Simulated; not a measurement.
# KBr (Fm-3m): P_Br, q = −2, part 2 of 2

Aim: the structure, spin and electronic states of P_Br in KBr (Fm-3m) with charge −2. The model is a cell of 64 host atoms with 1 Br taken out and 1 P put in.

Plane-wave PAW DFT, PBE; relaxation and single points of a defect supercell at fixed charge in a uniform background.

So far: The starting structure; Relaxation, PBE.

### Step 3. Single point on the relaxed structure

Level of this step: plane-wave PAW DFT, PBE; single point of a charged defect supercell on the structure relaxed with PBE; PAW set soft_1.

This run also reports how far each state near the gap is spread, and the spin density at the nuclei.

Contents of qm2_M2.point/input.yaml:

```yaml
crystal:
  checkpoint: "../qm2_M2.relax_smeared.run"
  host: checkpoint
total_charge: -2
basis:
  ecutwfc: 420
  xc_grid: 2
hamiltonian:
  xc: pbe
  pseudopotentials: { kind: paw, paw: { folder: soft_1 } }
kpoints:
  mp_grid: { grid: [1, 1, 1] }
magnetization:
  spin_polarized: true
  initial_magnetization: 2
  spin_locking: { lock_magnetization: hard }
scf:
  occupations: { method: fermi_dirac, width: 0.01 }
  max_iter: 100
output:
  forces: true
  eigenvalues: true
  charged_corrections:
    epsilon: 2.5
    static_epsilon: 5.66
    defect_position: [0.25, 0.5, 0.5]
  eigenstates: { localisation: true }
  populations: true
  efg: {}
  band_densities: [{ bands: [v1, v1] }, { bands: [c1, c1] }]
  write_density: true
  write_potential: true
  volumetric_format: npy
  elf: true
checkpoint:
  read: "../qm2_M2.relax_smeared.run"
  write: "../qm2_M2.point.run"
  compress: false
  write_wavefunctions: false
  write_every: 100000
```

Launch:

```bash
dft run input.yaml --threads 4 --pin off --max-ram 7536MiB --backend cpu --events-out ev --progress --plain --runs-dir out
```

Numbers of over 12 decimals in the logs are rounded to 6 here.

What it wrote:

```text
[...]
crystal.checkpoint: the structure is that of <dir>, a `relax` run, at its step 4: its result, under pbe at a charge of -2 e; 64 atoms read, 0 with a starting moment; crystal.structure_sha256 for this input is
[...]
Crystal: 64 atoms, lattice volume = 2407.021 Å³
Basis set: ecut = 420 eV, 47089 PW (Γ), exchange–correlation on 180×180×180 points (8 copies of the dense FFT grid, shifted against one another)
Bands: 321, of which v1, the nominal top of the filled ones, is band 256 counted from 1 (255 counted from 0)
Symmetry: 1 space group operations
[...]
k-points: 1
[...]
Stability of the state it starts from, as read at its close in the collinear treatment: not read negative (Ritz values of 1 − χ₀K, real part plus size of imaginary part, from 0.18 to 0.29, by its mixing steps under no symmetry); [...]
Starting moments: Σ|m| = 2 μB on 64 of 64 sites; this step starts from the density that it was given
[...]
SCF iter   1: F=—  HF=-136343.275748 eV  |F-HF|=—  |Δ(HF+E_count)|=         —  Δρ=8.06e-8 (↑6.49e-8 ↓8.06e-8)  dr2=6.48e-10  dr2_m=2.36e-11  M=2.000 μB ∫|m|=2.090 μB  β_m=0.30  ethr=1.00e-12  ⟨swp⟩=7.0  Hψ=1685  notcnv=0
[...]
SCF iter   2: F=-136343.275748 eV  HF=-136343.275748 eV  |F-HF|=5.53e-10  |Δ(HF+E_count)|=  4.07e-10  Δρ=6.61e-8 (↑4.78e-8 ↓6.61e-8)  dr2=3.91e-10  dr2_m=1.98e-11  M=2.000 μB ∫|m|=2.090 μB  ethr=1.00e-12  ⟨swp⟩=6.0  Hψ=2358  notcnv=0
SCF 1 converged in 2 iterations: F = -136343.275748 eV  dr2 = 3.91e-10
[...]
SCF converged after 2 iterations
[...]
Magnetization: 2.0000 μB (257.0000 up, 255.0000 down)
Absolute magnetization: 2.0931 μB (∫|ρ↑−ρ↓|, with the PAW one-centre terms)
[...]
Per-site moments (μB) at R_I (Å): [(0.00577209, 1.377223), (0.0052144, 1.373876), (0.00464988, 1.356789), [... 61 left out ...]
Free energy (F): -136343.275748 eV
[...]
Internal energy: -136343.275748 eV  (E = F + TS)
E sigma→0 (E₀):  -136343.275748 eV
Fermi energy:    4.638084 (↑ 5.700396, ↓ 4.076650) eV
[...]
--- Forces (eV/Å), atoms counted from 1 ---
  atom   1  K      0.00245386    -0.00191784     0.00034682
  atom   2  K     -0.00236478    -0.00439219    -0.00278290
  [... 9 atoms left out ...]
  atom  12  K     -0.00264260    -0.00115754    -0.00023397
  [... 6 atoms left out ...]
  atom  19  K      0.00024563    -0.00441591    -0.00763605
  [... 5 atoms left out ...]
  atom  25  K     -0.00123967    -0.00292259    -0.00023107
  [... 1 atom left out ...]
  atom  27  K     -0.00098111     0.00007722     0.00280472
  atom  28  K      0.00309595     0.00059361    -0.00270159
  atom  29  Br    -0.00033988    -0.00015785     0.00032950
  atom  30  Br    -0.00196085    -0.00023431     0.00023784
  atom  31  P     -0.00006286     0.00228480     0.00207755
  atom  32  Br    -0.00209121    -0.00079788    -0.00078108
  [... 24 atoms left out ...]
  atom  57  K      0.00480419    -0.00242772    -0.00054951
  [... 7 atoms left out ...]
  max |Σ_I F_I| component: 9.93e-6 eV/Å
--- PAW observables at the nuclei: V_zz in 10²¹ V/m², potentials from the cell's mean, atoms counted from 1 ---
  [... 22 lines on atoms farther from the defect left out ...]
  atom  12  K  V_zz =    -1.565821   η = 0.2039   by run symmetry: allowed
            electrostatic potential = -2062.593260 V   contact ρ = 35087.477879 e/Å³   contact ρ_s (e/Å³): all electrons +0.368263, valence +0.366811
  [... 12 lines on atoms farther from the defect left out ...]
  atom  19  K  V_zz =    -1.523628   η = 0.2077   by run symmetry: allowed
[...]
atom  25  K  V_zz =    -1.550033   η = 0.2022   by run symmetry: allowed
[...]
atom  27  K  V_zz =    -1.538233   η = 0.2040   by run symmetry: allowed
[...]
atom  28  K  V_zz =    -1.553624   η = 0.2052   by run symmetry: allowed
[...]
atom  29  Br V_zz =    +0.679197   η = 0.2402   by run symmetry: allowed
[...]
atom  30  Br V_zz =    +0.697006   η = 0.2934   by run symmetry: allowed
[...]
atom  31  P  V_zz =   +18.368538   η = 0.0010   by run symmetry: allowed
[...]
atom  32  Br V_zz =    +0.691552   η = 0.2611   by run symmetry: allowed
[...]
atom  57  K  V_zz =    -1.528096   η = 0.2075   by run symmetry: allowed
[...]
--- Charged-cell corrections in eV (Makov–Payne, q = -2.000 e, ε = 2.500 of the electrons, 5.660 with the ions) ---
[...]
E_corr1          = +2.438859  (monopole, q²α_M/2εL)
  F Makov-Payne    = n/a  (the rows are of the electrons' constant alone; dft place-levels tells what screens the charge)
[...]
--- Band table (eV) ---
[...]
--- Löwdin populations: 64 sites ---
  site symbol       q [e]    m [muB]
     0      K      8.2967     0.0298
     1      K      8.2923     0.0270
  [... 9 atoms left out ...]
    11      K      8.3086     0.0210
  [... 6 atoms left out ...]
    18      K      8.3078     0.0216
  [... 5 atoms left out ...]
    24      K      8.3081     0.0215
  [... 1 atom left out ...]
    26      K      8.3079     0.0216
    27      K      8.3086     0.0211
    28     Br      7.6910     0.0072
    29     Br      7.6910     0.0071
    30      P      6.2424     0.9435
    31     Br      7.6910     0.0072
  [... 24 atoms left out ...]
    56      K      8.3081     0.0215
  [... 7 atoms left out ...]
  spilling = 0.003481 (of n_electrons = 512.000000)
--- Band densities, each state counted as filled ---
  window                                       electrons  max residual (eV)  cut levels
  bands: [v1, v1]                    1.000000 + 1.000000             5.6e-6           1
  bands: [c1, c1]                    1.000000 + 1.000000             3.3e-6           0
```

The job ended after 32 s (4 threads of Arm Neoverse V2, shared host; peak memory 3.8 GiB; 2.1 min of CPU time).

States next to the filling edge at the first k-point, on the run's own zero (eigenstates.tsv). The participation number counts the atoms that a state is spread over, of 64; bands count from 0.

| spin | band | energy (eV) | occupation | participation | largest share on | share |
| --- | --- | --- | --- | --- | --- | --- |
| down | 249 | 0.593 | 1.00 | 19.8 | Br23 | 0.09 |
| down | 250 | 0.694 | 1.00 | 28.5 | Br23 | 0.06 |
| down | 251 | 0.700 | 1.00 | 28.5 | Br15 | 0.07 |
| down | 252 | 0.700 | 1.00 | 28.5 | Br23 | 0.07 |
| down | 253 | 3.869 | 1.00 | 1.8 | P31 | 0.73 |
| down | 254 | 3.870 | 1.00 | 1.8 | P31 | 0.74 |
| down | 255 | 4.277 | 0.00 | 1.9 | P31 | 0.72 |
| down | 256 | 5.024 | 0.00 | 62.2 | K33 | 0.02 |
| down | 257 | 6.436 | 0.00 | 37.8 | Br55 | 0.05 |
| down | 258 | 6.436 | 0.00 | 37.8 | Br47 | 0.05 |
| down | 259 | 6.446 | 0.00 | 36.4 | K18 | 0.06 |
| up | 251 | 0.695 | 1.00 | 28.6 | Br15 | 0.07 |
| up | 252 | 0.695 | 1.00 | 28.6 | Br23 | 0.07 |
| up | 253 | 2.816 | 1.00 | 1.6 | P31 | 0.79 |
| up | 254 | 3.647 | 1.00 | 1.8 | P31 | 0.75 |
| up | 255 | 3.648 | 1.00 | 1.8 | P31 | 0.75 |
| up | 256 | 4.999 | 1.00 | 62.3 | K33 | 0.02 |
| up | 257 | 6.415 | 0.00 | 38.6 | K11 | 0.05 |
| up | 258 | 6.416 | 0.00 | 38.4 | K20 | 0.05 |
| up | 259 | 6.416 | 0.00 | 36.6 | K26 | 0.07 |
| up | 260 | 6.423 | 0.00 | 36.4 | K18 | 0.06 |
| up | 261 | 6.424 | 0.00 | 36.7 | K10 | 0.07 |

Under PBE at the zone centre alone, the highest filled state is spin up, spread over 62 of 64 atoms, and the lowest empty one, 0.72 eV below it, is spin down, spread over 2 of 64 atoms.

Löwdin populations of the atoms near the centre, and their excess over far atoms of the same element, which can also hold differences between inequivalent host sites (the log counts sites from 0):

| atom | distance from the centre (Å) | electrons | excess |
| --- | --- | --- | --- |
| P31 | 0.01 | 6.242 | - |
| K27 | 3.19 | 8.308 | 0.012 |
| K25 | 3.19 | 8.308 | 0.013 |
| K19 | 3.20 | 8.308 | 0.012 |
| K28 | 3.20 | 8.309 | 0.013 |
| K57 | 3.20 | 8.308 | 0.013 |
| K12 | 3.20 | 8.309 | 0.013 |
| Br29 | 4.75 | 7.691 | -0.002 |

The largest moments in the atoms' spheres: P31 0.62, K19 0.01, K27 0.01, K25 0.01, K57 0.01, K28 0.01 μB.

Isotropic hyperfine couplings from the contact spin densities (Fermi contact term with core polarisation, no dipolar part), the largest:

```
atom  isotope  distance from the centre (Å)  contact spin density (e/Å³)  A (MHz)
Br39     79Br                         11.60                         1.21    100.7
Br56     79Br                          8.22                         1.09     90.8
Br54     79Br                          8.22                         1.09     90.8
 Br5     79Br                          8.22                         1.09     90.8
Br45     79Br                          8.22                         1.09     90.8
Br48     79Br                          8.21                         1.09     90.7
 Br6     79Br                          8.21                         1.09     90.7
Br37     79Br                          8.20                         1.09     90.5
Br40     79Br                          8.20                         1.09     90.4
Br22     79Br                          8.19                         1.09     90.4
```

Spin density in the ac plane at fractional y = 0.500, through the centre, with atoms of K and Br and P within 0.45 Å of it.

Values in units of 1e-2 e/Å³, 13 rows by 16 columns, each cell a mean:
```
 0.0  0.0  0.0  0.0  0.1  0.0  0.0  0.0  0.0  0.0  0.0  0.0  0.0  0.0  0.0  0.0
 0.0  0.0  0.0  0.0  0.0  0.0  0.0  0.0  0.0  0.0  0.0  0.0  0.0  0.1  0.1  0.0
 0.1  0.0  0.0  0.0  0.2  0.1  0.0  0.0  0.1  0.0  0.0  0.0  0.0  0.0  0.0  0.1
 0.1  0.0  0.0  0.1  0.2  0.0  0.0  0.0  0.0  0.0  0.0  0.0  0.1  0.0  0.0  0.1
 0.0  0.1  0.6  1.1  0.4 -0.1  0.0  0.0  0.0  0.0  0.1  0.0  0.0  0.0  0.0  0.0
 0.1  0.4  3.3  9.8  2.2 -0.2  0.0  0.0  0.1  0.1  0.0  0.0  0.0  0.0  0.0  0.0
 0.3  0.2  2.6  5.4  6.8  5.1  0.7  0.2  0.2  0.0  0.0  0.1  0.1  0.0  0.0  0.2
 0.0  0.0 -0.2  0.7  7.2  3.9  0.7  0.1  0.0  0.0  0.0  0.0  0.0  0.0  0.1  0.1
 0.0  0.0  0.0  0.1  0.6  0.5  0.1  0.0  0.0  0.0  0.0  0.0  0.0  0.0  0.0  0.0
 0.0  0.0  0.0  0.2  0.2  0.0  0.0  0.1  0.1  0.0  0.0  0.1  0.1  0.0  0.0  0.1
 0.0  0.0  0.0  0.1  0.1  0.0  0.0  0.0  0.1  0.1  0.0  0.0  0.0  0.0  0.0  0.0
 0.0  0.0  0.0  0.0  0.0  0.0  0.0  0.0  0.0  0.1  0.1  0.0  0.0  0.0  0.0  0.0
 0.1  0.0  0.0  0.1  0.1  0.0  0.0  0.0  0.1  0.0  0.0  0.0  0.1  0.0  0.0  0.0
```
Columns run along a (13.4 Å), rows up along c (13.4 Å). Atoms in or near the plane, at fractional coordinates: K at (0.00, 0.00), K at (0.25, 0.26), Br at (0.99, 0.24), Br at (0.25, 0.00), K at (0.01, 0.50), K at (0.25, 0.74), Br at (0.00, 0.75), P at (0.25, 0.50), K at (0.50, 0.00), K at (0.75, 0.25), Br at (0.50, 0.25), Br at (0.75, 0.00), K at (0.49, 0.50), K at (0.75, 0.75) and more.

Valence density in the ac plane at fractional y = 0.500, through the centre, with atoms of K and Br and P within 0.45 Å of it. It is the smooth field of the valence electrons, not physical close to the nuclei.

Values in e/Å³, 13 rows by 16 columns, each cell a mean:
```
1.9 0.2 0.2 0.8 0.8 0.3 0.1 1.3 1.7 0.2 0.2 0.8 0.8 0.3 0.1 1.3
0.1 0.0 0.0 0.1 0.1 0.0 0.0 0.1 0.1 0.0 0.0 0.1 0.1 0.0 0.0 0.1
0.8 0.3 0.1 0.7 1.2 0.1 0.1 0.7 0.8 0.4 0.1 1.0 1.6 0.2 0.2 0.7
0.8 0.3 0.1 2.0 3.1 0.4 0.1 0.8 0.8 0.4 0.1 1.9 2.7 0.3 0.2 0.8
0.2 0.1 0.0 0.2 0.3 0.1 0.0 0.1 0.2 0.1 0.0 0.1 0.2 0.0 0.0 0.2
0.8 0.1 0.1 0.3 0.4 0.2 0.1 0.9 0.8 0.1 0.1 0.5 0.6 0.2 0.0 0.3
3.5 0.6 0.2 0.5 0.5 0.3 0.3 2.9 2.5 0.2 0.2 0.9 0.7 0.4 0.1 1.7
0.6 0.1 0.1 0.3 0.3 0.1 0.0 0.3 0.3 0.0 0.1 0.4 0.4 0.1 0.0 0.3
0.3 0.1 0.0 0.4 0.5 0.1 0.1 0.3 0.4 0.1 0.0 0.2 0.3 0.0 0.1 0.3
0.8 0.3 0.2 2.6 3.0 0.2 0.2 0.9 0.7 0.4 0.2 2.4 3.0 0.3 0.3 0.8
0.7 0.2 0.0 0.5 0.6 0.1 0.1 0.6 0.7 0.2 0.1 0.7 0.9 0.1 0.2 0.7
0.1 0.0 0.0 0.1 0.2 0.1 0.0 0.1 0.1 0.0 0.0 0.2 0.2 0.1 0.0 0.1
2.4 0.3 0.2 0.8 0.8 0.3 0.1 1.9 2.4 0.2 0.2 0.8 0.8 0.3 0.1 1.7
```
Columns run along a (13.4 Å), rows up along c (13.4 Å). Atoms in or near the plane, at fractional coordinates: K at (0.00, 0.00), K at (0.25, 0.26), Br at (0.99, 0.24), Br at (0.25, 0.00), K at (0.01, 0.50), K at (0.25, 0.74), Br at (0.00, 0.75), P at (0.25, 0.50), K at (0.50, 0.00), K at (0.75, 0.25), Br at (0.50, 0.25), Br at (0.75, 0.00), K at (0.49, 0.50), K at (0.75, 0.75) and more.

Electrostatic potential energy in the ac plane at fractional y = 0.500, through the centre, with atoms of K and Br and P within 0.45 Å of it. With pseudopotentials it is smooth inside the atoms' cores, unlike the true potential.

Ten even steps from '0' (-54 eV) to '9' (7 eV), each cell a mean:
```
13689996200489998522379999620048999852
77899999877899999877899999987789999987
99999999999999999999999999999999999999
99999999999999999999999999999999999999
46899999877899999743479999875578999974
00599997422479998400038999631137999720
02699997311379999620259999732247999840
78999998766799999988899999987789999987
99999999999999999999999999999999999999
99999999999999999999999999999999999999
66899999756899998645789999864579999987
12489996211489996211379999610027999862
12589997322589997422589999620048999863
67899999878999999877899999987789999987
99999999999999999999999999999999999999
99999999988999999999999999999999999999
67999997534789999754689999865579999976
02799985211489998300059998621147999720
02799997434689998400169998632258999720
67999999888999999876799999987789999976
99999999999999999999999999999999999999
99999999999999999999999999999999999999
56899998645799998755689999864579999986
12589996100279997411268999510027999842
```
Columns run along a (13.4 Å; values clipped at the 3rd and 97th percentile), rows up along c (13.4 Å). Atoms in or near the plane, at fractional coordinates: K at (0.00, 0.00), K at (0.25, 0.26), Br at (0.99, 0.24), Br at (0.25, 0.00), K at (0.01, 0.50), K at (0.25, 0.74), Br at (0.00, 0.75), P at (0.25, 0.50), K at (0.50, 0.00), K at (0.75, 0.25), Br at (0.50, 0.25), Br at (0.75, 0.00), K at (0.49, 0.50), K at (0.75, 0.75) and more.

From the caveats of place-levels on the PBE run of this state at the zone centre alone, each cut to its opening words:

- charge −2 (2 μB): it parts from the run that its charge is read beside by 2 carriers, of which the mean alone is read, by the spins about the atoms: that is narrow, but one of [...]
- charge −2 (2 μB): its only k-point is the zone centre, where a defect's energies can be off by tenths of an eV or more
- charge −2 (2 μB): its alignment with the host at atomic sites is doubtful: the mean over the far sites moves by -0.0551 eV from their farther parts to their nearer, more than [...]
- charge −2 (2 μB): its moments are held at its close (magnetization.spin_locking), by a field of 0.361 eV a Bohr magneton, and its energy and levels are of the state that this [...]

### Step 4. What came out

```yaml
charge: −2
total_moment: 2.00 μB, locked in the input
energy_over_the_lowest_state_of_this_charge_uncorrected: 0.53 eV
energy_gained_in_the_first_finished_relaxation_of_this_state_as_set_up: 0.33 eV, from the randomly displaced start
largest_displacement_from_the_ideal_sites: 0.18 Å
neighbours_of_p31: K 3.19, K 3.20, K 3.20, K 3.20, K 3.20, K 3.20 Å
move_of_p31_off_its_site: 0.00 Å
highest_filled_state_at_the_first_k_point: spin up, spread over 62 of 64 atoms
lowest_empty_state_at_the_first_k_point: 0.72 eV below it, spin down, spread over 2 of 64 atoms
largest_contact_hyperfine_coupling: 101 MHz (79Br, Br39)
```

**Reading.** At charge −2 the cell relaxes by 0.33 eV from its start (a figure that depends in part on that start) in its first finished relaxation; after the last one (PBE) atoms stand up to 0.18 Å from the ideal sites; at the first k-point the highest filled state is spread over 62 of 64 atoms and the lowest empty one lies 0.72 eV below it. place-levels (PBE) holds charge −2 at 0 μB (lowest) and 2 μB (0.39 eV over the lowest). Another run of this charge, with another spin or start, lies 0.53 eV lower under PBE at the zone centre alone, so this is not the ground state. The energy fell by 0.331 eV from the randomly displaced start; against the sites as typed, K19 ends farthest off, by 0.18 Å, once the mean shift is taken out. Keep in mind: sampling at the zone centre alone can move energies of charged and open-shell states by tenths of an eV or more in cells of this size; PBE makes the gap too small and tends to spread out bound carriers.

[Logs are printed without paths, hosts, clocks, repeated set-up lines and the standing remarks that a program may print on its own settings, such as how far it seeks lower states.]

[Hosts, paths, dates, database ids (printed as entryN), source tags and the programs' standing remarks are cut or masked in the printed files.]

[A defect's name tells the site on which it was built; relaxed atoms can leave that site.]

[For some hosts the program warned that the k-mesh of the response run may be too coarse for force constants and the static dielectric constant; such warnings are not shown here.]
